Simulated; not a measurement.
# The substitutional impurity Cr_Si in SiO2 (P3_121) at charge −2, part 2 of 2

Aim: the structure, spin and electronic states of Cr_Si in SiO2 (P3_121) with charge −2. The model is a cell of 72 host atoms with 1 Si taken out and 1 Cr put in.

Plane-wave PAW DFT, r2SCAN; relaxation and single points of a defect supercell at fixed charge in a uniform background.

So far: Set-up; Relaxing the atoms, r2SCAN.

## (3) Levels and charges at this geometry

Level of this step: plane-wave PAW DFT, r2SCAN; single point of a charged defect supercell on the structure relaxed with r2SCAN; PAW set soft_1.

The relaxed structure is kept and the sampling changed to a 2×2×2 shifted mesh. This run also reports how far each state near the gap is spread, and the spin density at the nuclei.

The sampling is now a 2×2×2 shifted mesh.

qm2_M2.point/input.yaml reads:

```yaml
crystal:
  checkpoint: "../qm2_M2.relax.run"
  host: checkpoint
total_charge: -2
basis:
  ecutwfc: 500
  xc_grid: 2
hamiltonian:
  xc: r2scan
  pseudopotentials: { kind: paw, paw: { folder: soft_1 } }
kpoints:
  mp_grid: { grid: [2, 2, 2], shift: [0.5, 0.5, 0.5] }
magnetization:
  spin_polarized: true
  initial_magnetization: 2
  spin_locking: { lock_magnetization: hard }
scf:
  occupations: { method: fermi_dirac, width: 0.01 }
  max_iter: 80
output:
  forces: true
  eigenvalues: true
  charged_corrections:
    epsilon: [2.49, 2.49, 2.52]
    static_epsilon: [4.64, 4.64, 4.86]
    defect_position: [0.265514, 0.265514, 0.5]
  eigenstates: { localisation: true }
  populations: true
  efg: {}
  band_densities: [{ bands: [v1, v1] }, { bands: [c1, c1] }]
  write_density: true
  write_potential: true
  volumetric_format: npy
  elf: true
checkpoint:
  read: "../qm2_M2.relax.run"
  write: "../qm2_M2.point.run"
  compress: false
  write_wavefunctions: false
  write_every: 100000
```

The run is started by

```bash
dft run input.yaml --threads 4 --pin off --max-ram 15073MiB --backend cpu --events-out ev --progress --plain --runs-dir out
```

Numbers of over 12 decimals in the logs are rounded to 6 here.

The program printed:

```text
[...]
crystal.checkpoint: the structure is that of <dir>, a `relax` run, at its step 17: its result, under r2scan at a charge of -2 e; 72 atoms read, 1 with a starting moment; crystal.structure_sha256 for this input is
[...]
Crystal: 72 atoms, lattice volume = 908.797 Å³
Basis set: ecut = 500 eV, 23025 PW (Γ), exchange–correlation on 144×144×160 points (8 copies of the dense FFT grid, shifted against one another)
Bands: 271, of which v1, the nominal top of the filled ones, is band 198 counted from 1 (197 counted from 0)
Symmetry: 1 space group operations
[...]
k-points: 4 of 8 (time reversal used)
[...]
Stability of the state it starts from, as read at its close in the collinear treatment: not read, because the mixer in use, unlike msr1, does not test its closes by its own steps (another_mixer); its run was given moments
Starting moments: Σ|m| = 2 μB on 1 of 72 sites; this step starts from the density that it was given
[...]
SCF iter  13: F=-45447.818124 eV  HF=-45447.818124 eV  |F-HF|=1.50e-7  |Δ(HF+E_count)|=   1.33e-6  Δρ=1.22e-6 (↑9.95e-7 ↓1.22e-6)  dr2=1.29e-8  dr2_τ=3.18e-10  dr2_m=4.56e-9  M=2.000 μB ∫|m|=2.689 μB  ethr=5.00e-12  ⟨swp⟩=12.0  Hψ=14674  notcnv=0
SCF 1 converged in 13 iterations: F = -45447.818124 eV  dr2 = 1.29e-8
[...]
this state was not tested for a lower state beside it, because the mixer in use, unlike msr1, does not test its closes by its own steps (another_mixer; see scf.mixing.algorithm and scf.lower_state_search)
SCF converged after 13 iterations
Magnetization: 2.0000 μB (199.0000 up, 197.0000 down)
Absolute magnetization: 2.8381 μB (∫|ρ↑−ρ↓|, with the PAW one-centre terms)
[...]
Per-site moments (μB) at R_I (Å): [(-1.4858955733845588e-5, 0.663863), (0.00180834, 0.645670), (6.739180441964292e-5, 0.661063), [... 69 left out ...]
Free energy (F): -45447.818124 eV
[...]
Internal energy: -45447.818124 eV  (E = F + TS)
E sigma→0 (E₀):  -45447.818124 eV
Fermi energy:    8.707337 (↑ 8.169200, ↓ 8.731731) eV
[...]
--- Forces (eV/Å), atoms counted from 1 ---
  atom   1  Si    -0.00309311    -0.00093540    -0.00053263
  atom   2  Si    -0.02348115     0.00159614    -0.00229837
  [... 1 atom left out ...]
  atom   4  O      0.02848984     0.01102237     0.02799305
  [... 4 atoms left out ...]
  atom   9  O     -0.02433974     0.00676335     0.01534727
  atom  10  Cr    -0.01932910    -0.01504686    -0.01452433
  [... 1 atom left out ...]
  atom  12  Si     0.01193554    -0.02805681     0.01237579
  [... 1 atom left out ...]
  atom  14  O      0.01802196    -0.01915510    -0.00921678
  [... 1 atom left out ...]
  atom  16  O     -0.01295195     0.02436176    -0.02697386
  [... 13 atoms left out ...]
  atom  30  Si    -0.00888689     0.00100531     0.01644640
  [... 1 atom left out ...]
  atom  32  O     -0.00185307     0.00427127     0.00096367
  [... 12 atoms left out ...]
  atom  45  O      0.00586617     0.00060717    -0.00448081
  [... 27 atoms left out ...]
  max |Σ_I F_I| component: 3.16e-3 eV/Å
--- PAW observables at the nuclei: V_zz in 10²¹ V/m², potentials from the cell's mean, atoms counted from 1 ---
  [... 2 lines on atoms farther from the defect left out ...]
  atom   2  Si V_zz =    -4.484750   η = 0.1766   by run symmetry: allowed
            electrostatic potential = -1355.079332 V   contact ρ = 12846.151253 e/Å³   contact ρ_s (e/Å³): all electrons +0.174573, valence +0.174090
  [... 2 lines on atoms farther from the defect left out ...]
  atom   4  O  V_zz =    +5.193608   η = 0.4329   by run symmetry: allowed
[...]
atom   9  O  V_zz =    +3.985125   η = 0.6547   by run symmetry: allowed
[...]
atom  10  Cr V_zz =    +5.211015   η = 0.1968   by run symmetry: allowed
[...]
atom  12  Si V_zz =    -4.948504   η = 0.1484   by run symmetry: allowed
[...]
atom  14  O  V_zz =    +4.495311   η = 0.2598   by run symmetry: allowed
[...]
atom  16  O  V_zz =    +4.728925   η = 0.2629   by run symmetry: allowed
[...]
atom  30  Si V_zz =    -4.194534   η = 0.3933   by run symmetry: allowed
[...]
atom  32  O  V_zz =    +9.421406   η = 0.0519   by run symmetry: allowed
[...]
atom  45  O  V_zz =    +9.269855   η = 0.0355   by run symmetry: allowed
[...]
F Makov-Payne    = n/a  (the rows are of the electrons' constant alone; dft place-levels tells what screens the charge)
[...]
--- Band table (eV; the first three rows and the last of 8) ---
[...]
[... further k-points left out ...]
--- Löwdin populations: 72 sites ---
  site symbol       q [e]    m [muB]
     0     Si      2.2106    -0.0005
     1     Si      2.2740     0.0031
  [... 1 atom left out ...]
     3      O      6.8532     0.0342
  [... 4 atoms left out ...]
     8      O      6.8610     0.0357
     9     Cr     12.9095     1.8861
  [... 1 atom left out ...]
    11     Si      2.2815     0.0003
  [... 1 atom left out ...]
    13      O      6.8621     0.0393
  [... 1 atom left out ...]
    15      O      6.8907    -0.0146
  [... 13 atoms left out ...]
    29     Si      2.2741     0.0064
  [... 1 atom left out ...]
    31      O      6.7946     0.0004
  [... 12 atoms left out ...]
    44      O      6.7944    -0.0002
  [... 27 atoms left out ...]
  spilling = 0.013338 (of n_electrons = 396.000000)
--- Band densities, each state counted as filled ---
  window                                       electrons  max residual (eV)  cut levels
  bands: [v1, v1]                    1.000000 + 1.000000             4.8e-4           0
  bands: [c1, c1]                    1.000000 + 1.000000             2.0e-4           0
```

Wall time 6.8 min (4 threads of Arm Neoverse V2, shared host); peak memory 6.4 GiB.

Under r2SCAN at a 2×2×2 shifted mesh the largest force component on this structure is 0.03 eV/Å.

From eigenstates.tsv, first k-point; energies on the run's zero. The participation number counts the atoms that a state is spread over, of 72; bands count from 0.

| spin | band | energy (eV) | occupation | participation | largest share on | share |
| --- | --- | --- | --- | --- | --- | --- |
| down | 191 | 2.807 | 1.00 | 7.5 | O16 | 0.21 |
| down | 192 | 2.855 | 1.00 | 5.4 | O4 | 0.34 |
| down | 193 | 2.966 | 1.00 | 4.0 | O14 | 0.47 |
| down | 194 | 3.057 | 1.00 | 5.3 | O9 | 0.31 |
| down | 195 | 3.255 | 1.00 | 3.1 | O16 | 0.53 |
| down | 196 | 8.431 | 1.00 | 1.6 | Cr10 | 0.79 |
| down | 197 | 9.441 | 0.00 | 61.3 | Cr10 | 0.03 |
| down | 198 | 9.952 | 0.00 | 4.7 | Cr10 | 0.45 |
| down | 199 | 10.187 | 0.00 | 55.3 | O49 | 0.04 |
| down | 200 | 10.252 | 0.00 | 34.1 | Cr10 | 0.12 |
| down | 201 | 10.417 | 0.00 | 21.1 | Cr10 | 0.18 |
| up | 193 | 2.901 | 1.00 | 4.3 | O14 | 0.43 |
| up | 194 | 3.047 | 1.00 | 4.4 | O9 | 0.35 |
| up | 195 | 3.253 | 1.00 | 2.4 | O16 | 0.63 |
| up | 196 | 6.769 | 1.00 | 1.4 | Cr10 | 0.83 |
| up | 197 | 7.164 | 1.00 | 1.4 | Cr10 | 0.83 |
| up | 198 | 7.352 | 1.00 | 1.5 | Cr10 | 0.80 |
| up | 199 | 9.402 | 0.00 | 57.8 | Cr10 | 0.06 |
| up | 200 | 9.634 | 0.00 | 2.3 | Cr10 | 0.66 |
| up | 201 | 10.007 | 0.00 | 3.5 | Cr10 | 0.52 |
| up | 202 | 10.190 | 0.00 | 56.3 | O49 | 0.04 |
| up | 203 | 10.277 | 0.00 | 17.7 | Cr10 | 0.21 |

Under r2SCAN at the first k-point of a 2×2×2 shifted mesh, the highest filled state is spin down, spread over 2 of 72 atoms, and the lowest empty one, 0.97 eV above it, is spin up, spread over 58 of 72 atoms.

Löwdin populations of the atoms near the centre, and their excess over far atoms of the same element, which can also hold differences between inequivalent host sites (the log counts sites from 0):

| atom | distance from the centre (Å) | electrons | excess |
| --- | --- | --- | --- |
| Cr10 | 0.39 | 12.910 | - |
| O4 | 1.81 | 6.853 | 0.053 |
| O16 | 1.81 | 6.891 | 0.090 |
| O14 | 2.06 | 6.862 | 0.061 |
| O9 | 2.09 | 6.861 | 0.060 |
| Si12 | 2.95 | 2.282 | 0.067 |
| Si2 | 2.95 | 2.274 | 0.060 |
| Si30 | 3.23 | 2.274 | 0.060 |

The largest moments in the atoms' spheres: Cr10 1.62, O4 0.03, O14 0.02, O9 0.02, O16 -0.01, O26 0.00 μB.

Contact couplings A = (2/3) μ0 ge μB gN μN ρs / (2S h), for each element's most abundant magnetic isotope:

| atom | isotope | distance from the centre (Å) | contact spin density (e/Å³) | A (MHz) |
| --- | --- | --- | --- | --- |
| Cr10 | 53Cr | 0.39 | -2.82 | 53.0 |
| Si38 | 29Si | 3.26 | 0.203 | -13.4 |
| Si2 | 29Si | 2.95 | 0.175 | -11.5 |
| O16 | 17O | 1.81 | -0.227 | 10.2 |
| Si30 | 29Si | 3.23 | 0.145 | -9.5 |
| O9 | 17O | 2.09 | 0.203 | -9.1 |
| Si12 | 29Si | 2.95 | 0.121 | -7.9 |
| O58 | 17O | 4.12 | -0.133 | 6.0 |
| O26 | 17O | 3.70 | -0.129 | 5.8 |
| O14 | 17O | 2.06 | 0.109 | -4.9 |

Spin density in the ac plane at fractional y = 0.266, through the centre, with atoms of Si and O and Cr within 0.45 Å of it.

Ten even steps from '0' (0.0 e/Å³) to '9' (1.3 e/Å³), each cell a mean:
```
0000000000000000000000000000
0000000000000000000000000000
0000000000000000000000000000
0000000000000000000000000000
0000000000000000000000000000
0000000000000000000000000000
0000000000000000000000000000
0000000000000000000000000000
0000000000000000000000000000
0000000000000000000000000000
0000000033000000000000000000
0000013297100000000000000000
0000013693000000000000000000
0000000022000000000000000000
0000000000000000000000000000
0000000000000000000000000000
0000000000000000000000000000
0000000000000000000000000000
0000000000000000000000000000
0000000000000000000000000000
0000000000000000000000000000
0000000000000000000000000000
0000000000000000000000000000
0000000000000000000000000000
```
Columns run along a (9.8 Å), rows up along c (10.8 Å). Atoms in or near the plane, at fractional coordinates: Si at (0.27, 0.00), Si at (0.02, 0.33), O at (0.17, 0.35), O at (0.47, 0.47), Cr at (0.31, 0.49), Si at (0.00, 0.83), O at (0.13, 0.90), O at (0.43, 0.93), Si at (0.76, 0.00), Si at (0.52, 0.34), O at (0.95, 0.45), Si at (0.78, 0.49), Si at (0.50, 0.83), O at (0.93, 0.94).

Valence density in the ac plane at fractional y = 0.266, through the centre, with atoms of Si and O and Cr within 0.45 Å of it. It is the smooth field of the valence electrons, not physical close to the nuclei.

Ten steps, logarithmic in the rise over the least value, from '_' (0.01 × 1e0 e/Å³) to '@' (9.54 × 1e0 e/Å³), each cell a mean:
```
::..::--======::::==**####++::....::--==--::--++##%%##++
--::==**##**++----==##%%%%**--::--==**++==----==##%%%%**
----++**####++--::--++****++----==++****==::::--++****++
::::==++++==--......::--==--::::--======--..__..::------
::::::::::::..________..::::------::::....________..::::
----::..________________::--==++==::..____________..::--
----::..__....::....____..--==++==::..______________..--
::....____..------::..__..::------::________________....
__________::--====::..______......______........________
__________..::----::..________________..::::::....______
__________::==****++--::::--::..______..::--::::::::::..
--..____..--**@@@@%%++==**##**==::....::::::::::==++++++
++::......--**%%@@##==++%%@@%%++--....::--::::--++##%%%%
**--::::--====++**==--==##%%##++--::--==++==----++##@@%%
==----==++****==::....::==++++------++****++--::--++****
::::--++**##**==::..__..::--::::::--++****==::....::----
--::--==++++++--..______..::----------==--::..____..::::
====--::::::::..________..--======::......__________::--
====--....______________..--====--::..______________::--
----::..__________________..::::::..________________..::
....________..::::..________....______....::....______..
__________..::----::..______________....::--::::..______
________..::::::--::::....__________..::::::::::::::..__
..____..::::::..::----==--::..____..::::::..::--==++==--
```
Columns run along a (9.8 Å), rows up along c (10.8 Å). Atoms in or near the plane, at fractional coordinates: Si at (0.27, 0.00), Si at (0.02, 0.33), O at (0.17, 0.35), O at (0.47, 0.47), Cr at (0.31, 0.49), Si at (0.00, 0.83), O at (0.13, 0.90), O at (0.43, 0.93), Si at (0.76, 0.00), Si at (0.52, 0.34), O at (0.95, 0.45), Si at (0.78, 0.49), Si at (0.50, 0.83), O at (0.93, 0.94).

ELF in the ac plane at fractional y = 0.266, through the centre, with atoms of Si and O and Cr within 0.45 Å of it. It is the smooth field of the valence electrons, not physical close to the nuclei.

Ten even steps from '0' (0.00) to '9' (0.83), each cell a mean:
```
4136885228999951257742389899
5269999438978962589984389789
3389899416899942799984158998
2269997202577411478873014553
2223442000111134323331000111
6641000110001589741000000024
6641014663002699862000000024
4420047987201488741000000013
1100047887300123310001110000
0000012332100000000011221000
2000012333125764100122211344
8300125786259998400112216899
9500114685278589501332249979
9513553243278798425887249858
8338999621158985258999516899
2148999950023321169999501455
3226899840001245335788400012
7742466410002589731222000025
8851000000002688740000000036
7741000011001467520001100036
4310001233100133100012320002
0000011344100000000113321000
0000111222112100001111212332
3002321223678620012113248897
```
Columns run along a (9.8 Å), rows up along c (10.8 Å). Atoms in or near the plane, at fractional coordinates: Si at (0.27, 0.00), Si at (0.02, 0.33), O at (0.17, 0.35), O at (0.47, 0.47), Cr at (0.31, 0.49), Si at (0.00, 0.83), O at (0.13, 0.90), O at (0.43, 0.93), Si at (0.76, 0.00), Si at (0.52, 0.34), O at (0.95, 0.45), Si at (0.78, 0.49), Si at (0.50, 0.83), O at (0.93, 0.94).

## (4) What came out

```yaml
charge: −2
total_moment: 2.00 μB, locked in the input
energy_over_the_lowest_state_of_this_charge_uncorrected: 1.11 eV
energy_gained_in_the_first_finished_relaxation_of_this_state_as_set_up: 8.27 eV, from the randomly displaced start
largest_displacement_from_the_ideal_sites: 0.73 Å
neighbours_of_cr10: O 1.92, O 1.93, O 1.95, O 2.04, Si 3.12, Si 3.12, Si 3.18 Å
move_of_cr10_off_its_site: 0.39 Å
highest_filled_state_at_the_first_k_point: spin down, spread over 2 of 72 atoms
lowest_empty_state_at_the_first_k_point: 0.97 eV above it, spin up, spread over 58 of 72 atoms
largest_moment_in_an_atom_s_sphere: 1.62 μB on Cr10
largest_contact_hyperfine_coupling: 53 MHz (53Cr, Cr10)
```

**Reading.** At charge −2 the cell relaxes by 8.27 eV from its start (a figure that depends in part on that start) in its first finished relaxation; after the last one (r2SCAN) atoms stand up to 0.73 Å from the ideal sites; at the first k-point the highest filled state is spread over 2 of 72 atoms and the lowest empty one lies 0.97 eV above it. Another run of this charge, with another spin or start, lies 1.11 eV lower under r2SCAN at a 2×2×2 shifted mesh, so this is not the ground state. The energy fell by 8.272 eV from the randomly displaced start; against the sites as typed, O9 ends farthest off, by 0.73 Å, once the mean shift is taken out. What this leaves open: r2SCAN makes the gap too small and tends to spread out bound carriers.

[Logs are printed without paths, hosts, clocks, repeated set-up lines and the standing remarks that a program may print on its own settings, such as how far it seeks lower states.]

[Hosts, paths, dates, database ids (printed as entryN), source tags and the programs' standing remarks are cut or masked in the printed files.]

[A defect's name tells the site on which it was built; relaxed atoms can leave that site.]

[For some hosts the program warned that the k-mesh of the response run may be too coarse for force constants and the static dielectric constant; such warnings are not shown here.]
